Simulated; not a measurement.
# ScOF (P2_1/c): V_O, q = +1, part 2 of 2

How does the lattice of ScOF (P2_1/c) respond to V_O at charge +1, and which states lie at the filling edge? The model is a cell of 24 host atoms with 1 O taken out.

Plane-wave PAW DFT, LDA; relaxation and single points of a defect supercell at fixed charge in a uniform background.

So far: The structure; Relaxing the atoms, LDA.

### 3. Single point on the relaxed structure

Level of this step: plane-wave PAW DFT, LDA; single point of a charged defect supercell on the structure relaxed with LDA; PAW set soft_1.

This run also reports how far each state near the gap is spread, and the spin density at the nuclei.

File qp1_M1.point/input.yaml:

```yaml
crystal:
  checkpoint: "../qp1_M1.relax.run"
  host: checkpoint
total_charge: 1
basis:
  ecutwfc: 420
  xc_grid: 2
hamiltonian:
  xc: lda
  pseudopotentials: { kind: paw, paw: { folder: soft_1 }, xc_functional: pbe }
kpoints:
  mp_grid: { grid: [1, 1, 1], shift: [0.25, 0.25, 0.25] }
magnetization:
  spin_polarized: true
  initial_magnetization: 1
  spin_locking: { lock_magnetization: hard }
scf:
  occupations: { method: fixed }
  max_iter: 60
output:
  forces: true
  eigenvalues: true
  charged_corrections:
    epsilon: [[3.35, 0.0, -0.09], [0.0, 4.07, 0.0], [-0.09, 0.0, 3.97]]
    static_epsilon: [[8.55, 0.0, -0.76], [0.0, 13.84, 0.0], [-0.76, 0.0, 12.78]]
    defect_position: [0.393491, 0.594603, 0.860237]
  eigenstates: { localisation: true }
  populations: true
  efg: {}
checkpoint:
  write: "../qp1_M1.point.run"
  compress: false
  write_wavefunctions: false
  write_every: 100000
```

Command:

```console
dft run input.yaml --threads 4 --pin off --max-ram 15073MiB --backend cpu --events-out ev --progress --plain --runs-dir out
```

Numbers of over 12 decimals in the logs are rounded to 6 here.

What it wrote:

```text
[...]
crystal.checkpoint: the structure is that of <dir>, a `relax` run, at its step 5: its result, under lda at a charge of 1 e; 23 atoms read, 0 with a starting moment; no density is read with it (checkpoint.read); crystal.structure_sha256 for this input is
[...]
Crystal: 23 atoms, lattice volume = 261.891 Å³
Basis set: ecut = 420 eV, 5067 PW (Γ), exchange–correlation on 100×90×100 points (8 copies of the dense FFT grid, shifted against one another)
Bands: 116, of which v1, the nominal top of the filled ones, is band 93 counted from 1 (92 counted from 0)
Symmetry: 1 space group operations
[...]
k-points: 1
[...]
Starting moments: Σ|m| = 1 μB on 23 of 23 sites
[...]
SCF iter   1: F=—  HF=-27050.146608 eV  |F-HF|=—  |Δ(HF+E_count)|=         —  Δρ=1.65e-1 (↑1.58e-1 ↓1.65e-1)  dr2=3.68e2  dr2_m=8.70e-2  M=1.000 μB ∫|m|=1.021 μB  β_m=0.30  ethr=3.10e-3  ⟨swp⟩=5.0  Hψ=790  notcnv=0  defer=40
[...]
SCF iter  14: F=-27006.321619 eV  HF=-27006.321619 eV  |F-HF|=2.82e-8  |Δ(HF+E_count)|=   4.34e-8  Δρ=1.90e-6 (↑1.83e-6 ↓1.90e-6)  dr2=4.92e-8  dr2_m=1.49e-10  M=1.000 μB ∫|m|=1.016 μB  ethr=5.41e-11  ⟨swp⟩=12.0  Hψ=1225  notcnv=0
SCF 1 converged in 14 iterations: F = -27006.321619 eV  dr2 = 4.92e-8
[...]
SCF converged after 14 iterations
[...]
Magnetization: 1.0000 μB (93.0000 up, 92.0000 down)
Absolute magnetization: 1.0169 μB (∫|ρ↑−ρ↓|, with the PAW one-centre terms)
[...]
Per-site moments (μB) at R_I (Å): [(0.0027155, 0.851892), (0.066775, 0.830029), (0.054673, 0.830259), [... 20 left out ...]
Free energy (F): -27006.321619 eV
[...]
Internal energy: -27006.321619 eV  (E = F + TS)
E sigma→0 (E₀):  -27006.321619 eV
Fermi energy:    10.067188 (↑ 10.067188, ↓ 6.927966) eV
[...]
--- Forces (eV/Å), atoms counted from 1 ---
  atom   1  Sc    -0.01352247    -0.00301947     0.00404757
  atom   2  Sc     0.00349505     0.00965610    -0.01367436
  atom   3  Sc     0.00097127    -0.01059141     0.01435872
  [... 1 atom left out ...]
  atom   5  Sc     0.00810957     0.00214711    -0.00974895
  [... 1 atom left out ...]
  atom   7  Sc    -0.00717053    -0.00005637    -0.00182893
  [... 1 atom left out ...]
  atom   9  O      0.00445289    -0.00198557     0.00235277
  atom  10  O     -0.00220777    -0.00084233     0.00731660
  atom  11  O     -0.00154977     0.00145393     0.00438140
  atom  12  O     -0.00002210    -0.00397034    -0.00338455
  [... 4 atoms left out ...]
  atom  17  F      0.00001669    -0.00353363    -0.00046241
  [... 4 atoms left out ...]
  atom  22  F      0.00118609    -0.00005927    -0.00084757
  [... 1 atom left out ...]
  max |Σ_I F_I| component: 1.28e-4 eV/Å
--- PAW observables at the nuclei: V_zz in 10²¹ V/m², potentials from the cell's mean, atoms counted from 1 ---
  [... 2 lines on atoms farther from the defect left out ...]
  atom   2  Sc V_zz =    +4.124806   η = 0.7073   by run symmetry: allowed
            electrostatic potential = -2369.460249 V   contact ρ = 48753.331733 e/Å³   contact ρ_s (e/Å³): all electrons +0.243158, valence +0.364270
  atom   3  Sc V_zz =    +5.521874   η = 0.4806   by run symmetry: allowed
[...]
atom   5  Sc V_zz =    +5.461372   η = 0.8007   by run symmetry: allowed
[...]
atom   7  Sc V_zz =    +4.834393   η = 0.3120   by run symmetry: allowed
[...]
atom   9  O  V_zz =    +1.578978   η = 0.6510   by run symmetry: allowed
[...]
atom  10  O  V_zz =    +1.629230   η = 0.9923   by run symmetry: allowed
[...]
atom  11  O  V_zz =    +1.805533   η = 0.0556   by run symmetry: allowed
[...]
atom  12  O  V_zz =    +1.610424   η = 0.4569   by run symmetry: allowed
[...]
atom  17  F  V_zz =    -3.970261   η = 0.9178   by run symmetry: allowed
[...]
atom  22  F  V_zz =    -4.761320   η = 0.7833   by run symmetry: allowed
[...]
F Makov-Payne    = n/a  (the rows are of the electrons' constant alone; dft place-levels tells what screens the charge)
[...]
--- Band table (eV) ---
[...]
--- Löwdin populations: 23 sites ---
  site symbol       q [e]    m [muB]
     0     Sc      9.7707     0.0082
     1     Sc      9.8924     0.2130
     2     Sc      9.8358     0.1638
  [... 1 atom left out ...]
     4     Sc      9.8586     0.1931
  [... 1 atom left out ...]
     6     Sc      9.8611     0.2233
  [... 1 atom left out ...]
     8      O      6.6332     0.0051
     9      O      6.6345     0.0043
    10      O      6.6326     0.0034
    11      O      6.6284     0.0030
  [... 4 atoms left out ...]
    16      F      7.4482     0.0016
  [... 4 atoms left out ...]
    21      F      7.4543     0.0056
  [... 1 atom left out ...]
  spilling = 0.003256 (of n_electrons = 185.000000)
```

The job ended after 8.7 s (4 threads of Intel Xeon Platinum 8175M at 2.50GHz (Skylake/Cascade Lake), shared host; peak memory 0.72 GiB; 29 s of CPU time).

States next to the filling edge at the first k-point, on the run's own zero (eigenstates.tsv). The participation number counts the atoms that a state is spread over, of 23; bands count from 0.

```
spin  band  energy (eV)  occupation  participation  largest share on  share
down    86        6.226        1.00            8.6               O15   0.19
down    87        6.305        1.00            9.0               O11   0.16
down    88        6.510        1.00            9.1                O9   0.15
down    89        6.617        1.00            7.1               O13   0.28
down    90        6.772        1.00            8.9               O15   0.20
down    91        6.928        1.00            7.8               O14   0.21
down    92       10.774        0.00            7.9               Sc7   0.19
down    93       11.812        0.00           11.4               Sc8   0.16
down    94       12.023        0.00           10.9               Sc1   0.17
down    95       12.118        0.00           10.6               Sc1   0.18
down    96       12.251        0.00            8.5               Sc6   0.21
  up    87        6.280        1.00            9.1               O10   0.17
  up    88        6.492        1.00            9.2               O12   0.15
  up    89        6.595        1.00            7.0               O13   0.29
  up    90        6.750        1.00            8.8               O15   0.20
  up    91        6.915        1.00            7.8               O14   0.21
  up    92       10.067        1.00            8.2               Sc7   0.18
  up    93       11.732        0.00           12.0               Sc4   0.15
  up    94       11.929        0.00           11.1               Sc3   0.16
  up    95       12.073        0.00           10.6               Sc1   0.19
  up    96       12.197        0.00            9.3               Sc6   0.20
  up    97       12.316        0.00           10.9               Sc2   0.16
```

Under LDA at one point at (¼, ¼, ¼), the highest filled state is spin up, spread over 8 of 23 atoms, and the lowest empty one, 0.71 eV above it, is spin down, spread over 8 of 23 atoms.

Valence electrons by atom (Löwdin), nearest atoms first, with the excess over far atoms of the same element, which can also hold differences between inequivalent host sites (the log counts sites from 0):

```
atom  distance from the centre (Å)  electrons  excess
 Sc5                          2.09      9.859   0.088
 Sc7                          2.15      9.861   0.090
 Sc3                          2.16      9.836   0.065
 Sc2                          2.18      9.892   0.121
 O10                          2.40      6.634   0.031
 F22                          2.42      7.454   0.021
 O12                          2.49      6.628   0.024
 O11                          2.51      6.633   0.029
```

The largest moments in the atoms' spheres: Sc7 0.08, Sc2 0.07, Sc5 0.07, Sc3 0.05, O10 0.01, O9 0.01 μB.

Isotropic hyperfine couplings from the contact spin densities (Fermi contact term with core polarisation, no dipolar part), the largest:

```csv
atom,isotope,distance from the centre (Å),contact spin density (e/Å³),A (MHz)
F20,19F,3.89,0.229,142.5
F22,19F,2.42,0.155,96.4
Sc5,45Sc,2.09,0.523,84.3
Sc3,45Sc,2.16,0.399,64.3
Sc7,45Sc,2.15,0.347,56.0
Sc2,45Sc,2.18,0.243,39.2
F19,19F,3.58,0.0590,36.8
F18,19F,2.94,0.0507,31.6
Sc4,45Sc,3.92,0.190,30.6
F17,19F,2.85,0.0453,28.3
```

### 4. A series in k-mesh

File qp1_M1.s0/input.yaml:

```yaml
crystal:
  checkpoint: "../qp1_M1.relax.run"
  host: checkpoint
total_charge: 1
basis:
  ecutwfc: 420
  xc_grid: 2
hamiltonian:
  xc: lda
  pseudopotentials: { kind: paw, paw: { folder: soft_1 }, xc_functional: pbe }
kpoints:
  mp_grid: { grid: [1, 1, 1] }
magnetization:
  spin_polarized: true
  initial_magnetization: 1
  spin_locking: { lock_magnetization: hard }
scf:
  occupations: { method: fermi_dirac, width: 0.01 }
  max_iter: 60
output:
  forces: true
  eigenvalues: true
  charged_corrections:
    epsilon: [[3.35, 0.0, -0.09], [0.0, 4.07, 0.0], [-0.09, 0.0, 3.97]]
    static_epsilon: [[8.55, 0.0, -0.76], [0.0, 13.84, 0.0], [-0.76, 0.0, 12.78]]
    defect_position: [0.393491, 0.594603, 0.860237]
checkpoint:
  write: "../qp1_M1.s0.run"
  compress: false
  write_wavefunctions: false
  write_every: 100000
```

Single points on the same structure, on Intel Xeon Platinum 8175M at 2.50GHz (Skylake/Cascade Lake), shared host:

| setting | threads | energy less the last (eV) | largest force (eV/Å) | SCF cycles | time | peak memory (GiB) |
| --- | --- | --- | --- | --- | --- | --- |
| 1x1x1 Gamma | 4 | 0.4248 | 0.165 | 13 | 4.5 s | 0.54 |
| 1x1x1 zone corner | 4 | -0.0687 | 0.171 | 13 | 4.5 s | 0.65 |
| 2x2x2 Gamma | 4 | 0.0028 | 0.102 | 13 | 14 s | 1.2 |
| 2x2x2 shifted | 4 | -0.0006 | 0.102 | 13 | 14 s | 0.97 |
| 3x3x3 Gamma | 4 | 0.0000 | 0.102 | 13 | 45 s | 1.3 |

From the caveats of place-levels on the LDA run of this state at one point at (¼, ¼, ¼), each cut to its opening words:

- charge +1 (1 μB): it parts from the run at its places by a charge that spreads by about 1 Å along one vector (1 Å or more is wide), by its potential at epsilon [[3.35, 0, [...]
- charge +1 (1 μB): the far atoms show a dipole or second moment of the defect's charge, for which the correction takes or leaves out 0.162 eV: further moments aren't read, and [...]
- charge +1 (1 μB): its displacements don't fall off away from the defect: farther atoms stand 0.016 Å off the host's places

### 5. Results

| Quantity | Value |
| --- | --- |
| charge | +1 |
| total moment | 1.00 μB, locked in the input |
| energy gained in the first finished relaxation of this state as set up | 0.84 eV, from the randomly displaced start |
| largest displacement from the ideal sites | 0.12 Å |
| atoms nearest to the centre | Sc 2.09, Sc 2.15, Sc 2.16, Sc 2.18, O 2.40, F 2.42 Å |
| highest filled state at the first k-point | spin up, spread over 8 of 23 atoms |
| lowest empty state at the first k-point | 0.71 eV above it, spin down, spread over 8 of 23 atoms |

**Reading.** At charge +1 the cell relaxes by 0.84 eV from its start (a figure that depends in part on that start) in its first finished relaxation; after the last one (LDA) atoms stand up to 0.12 Å from the ideal sites; at the first k-point the highest filled state is spread over 8 of 23 atoms and the lowest empty one lies 0.71 eV above it. place-levels (LDA) holds charge +1 at 1 μB, and puts (+1/0) at 3.30 eV above the valence top, with a gap of 4.54 eV. The energy fell by 0.843 eV from the randomly displaced start; against the sites as typed, O10 ends farthest off, by 0.12 Å, once the mean shift is taken out. Against a neutral run at the same places, place-levels reads the difference in charge as wide (1.00 Å where it is widest against the cell, wide from 0.96 Å); the carrier so read can be that of either run. Limits: one k-point off the zone centre stands for the whole zone; the images are only 6.6 Å apart; LDA makes the gap too small and tends to spread out bound carriers.

[Logs are printed without paths, hosts, clocks, repeated set-up lines and the standing remarks that a program may print on its own settings, such as how far it seeks lower states.]

[Hosts, paths, dates, database ids (printed as entryN), source tags and the programs' standing remarks are cut or masked in the printed files.]

[A defect's name tells the site on which it was built; relaxed atoms can leave that site.]

[For some hosts the program warned that the k-mesh of the response run may be too coarse for force constants and the static dielectric constant; such warnings are not shown here.]
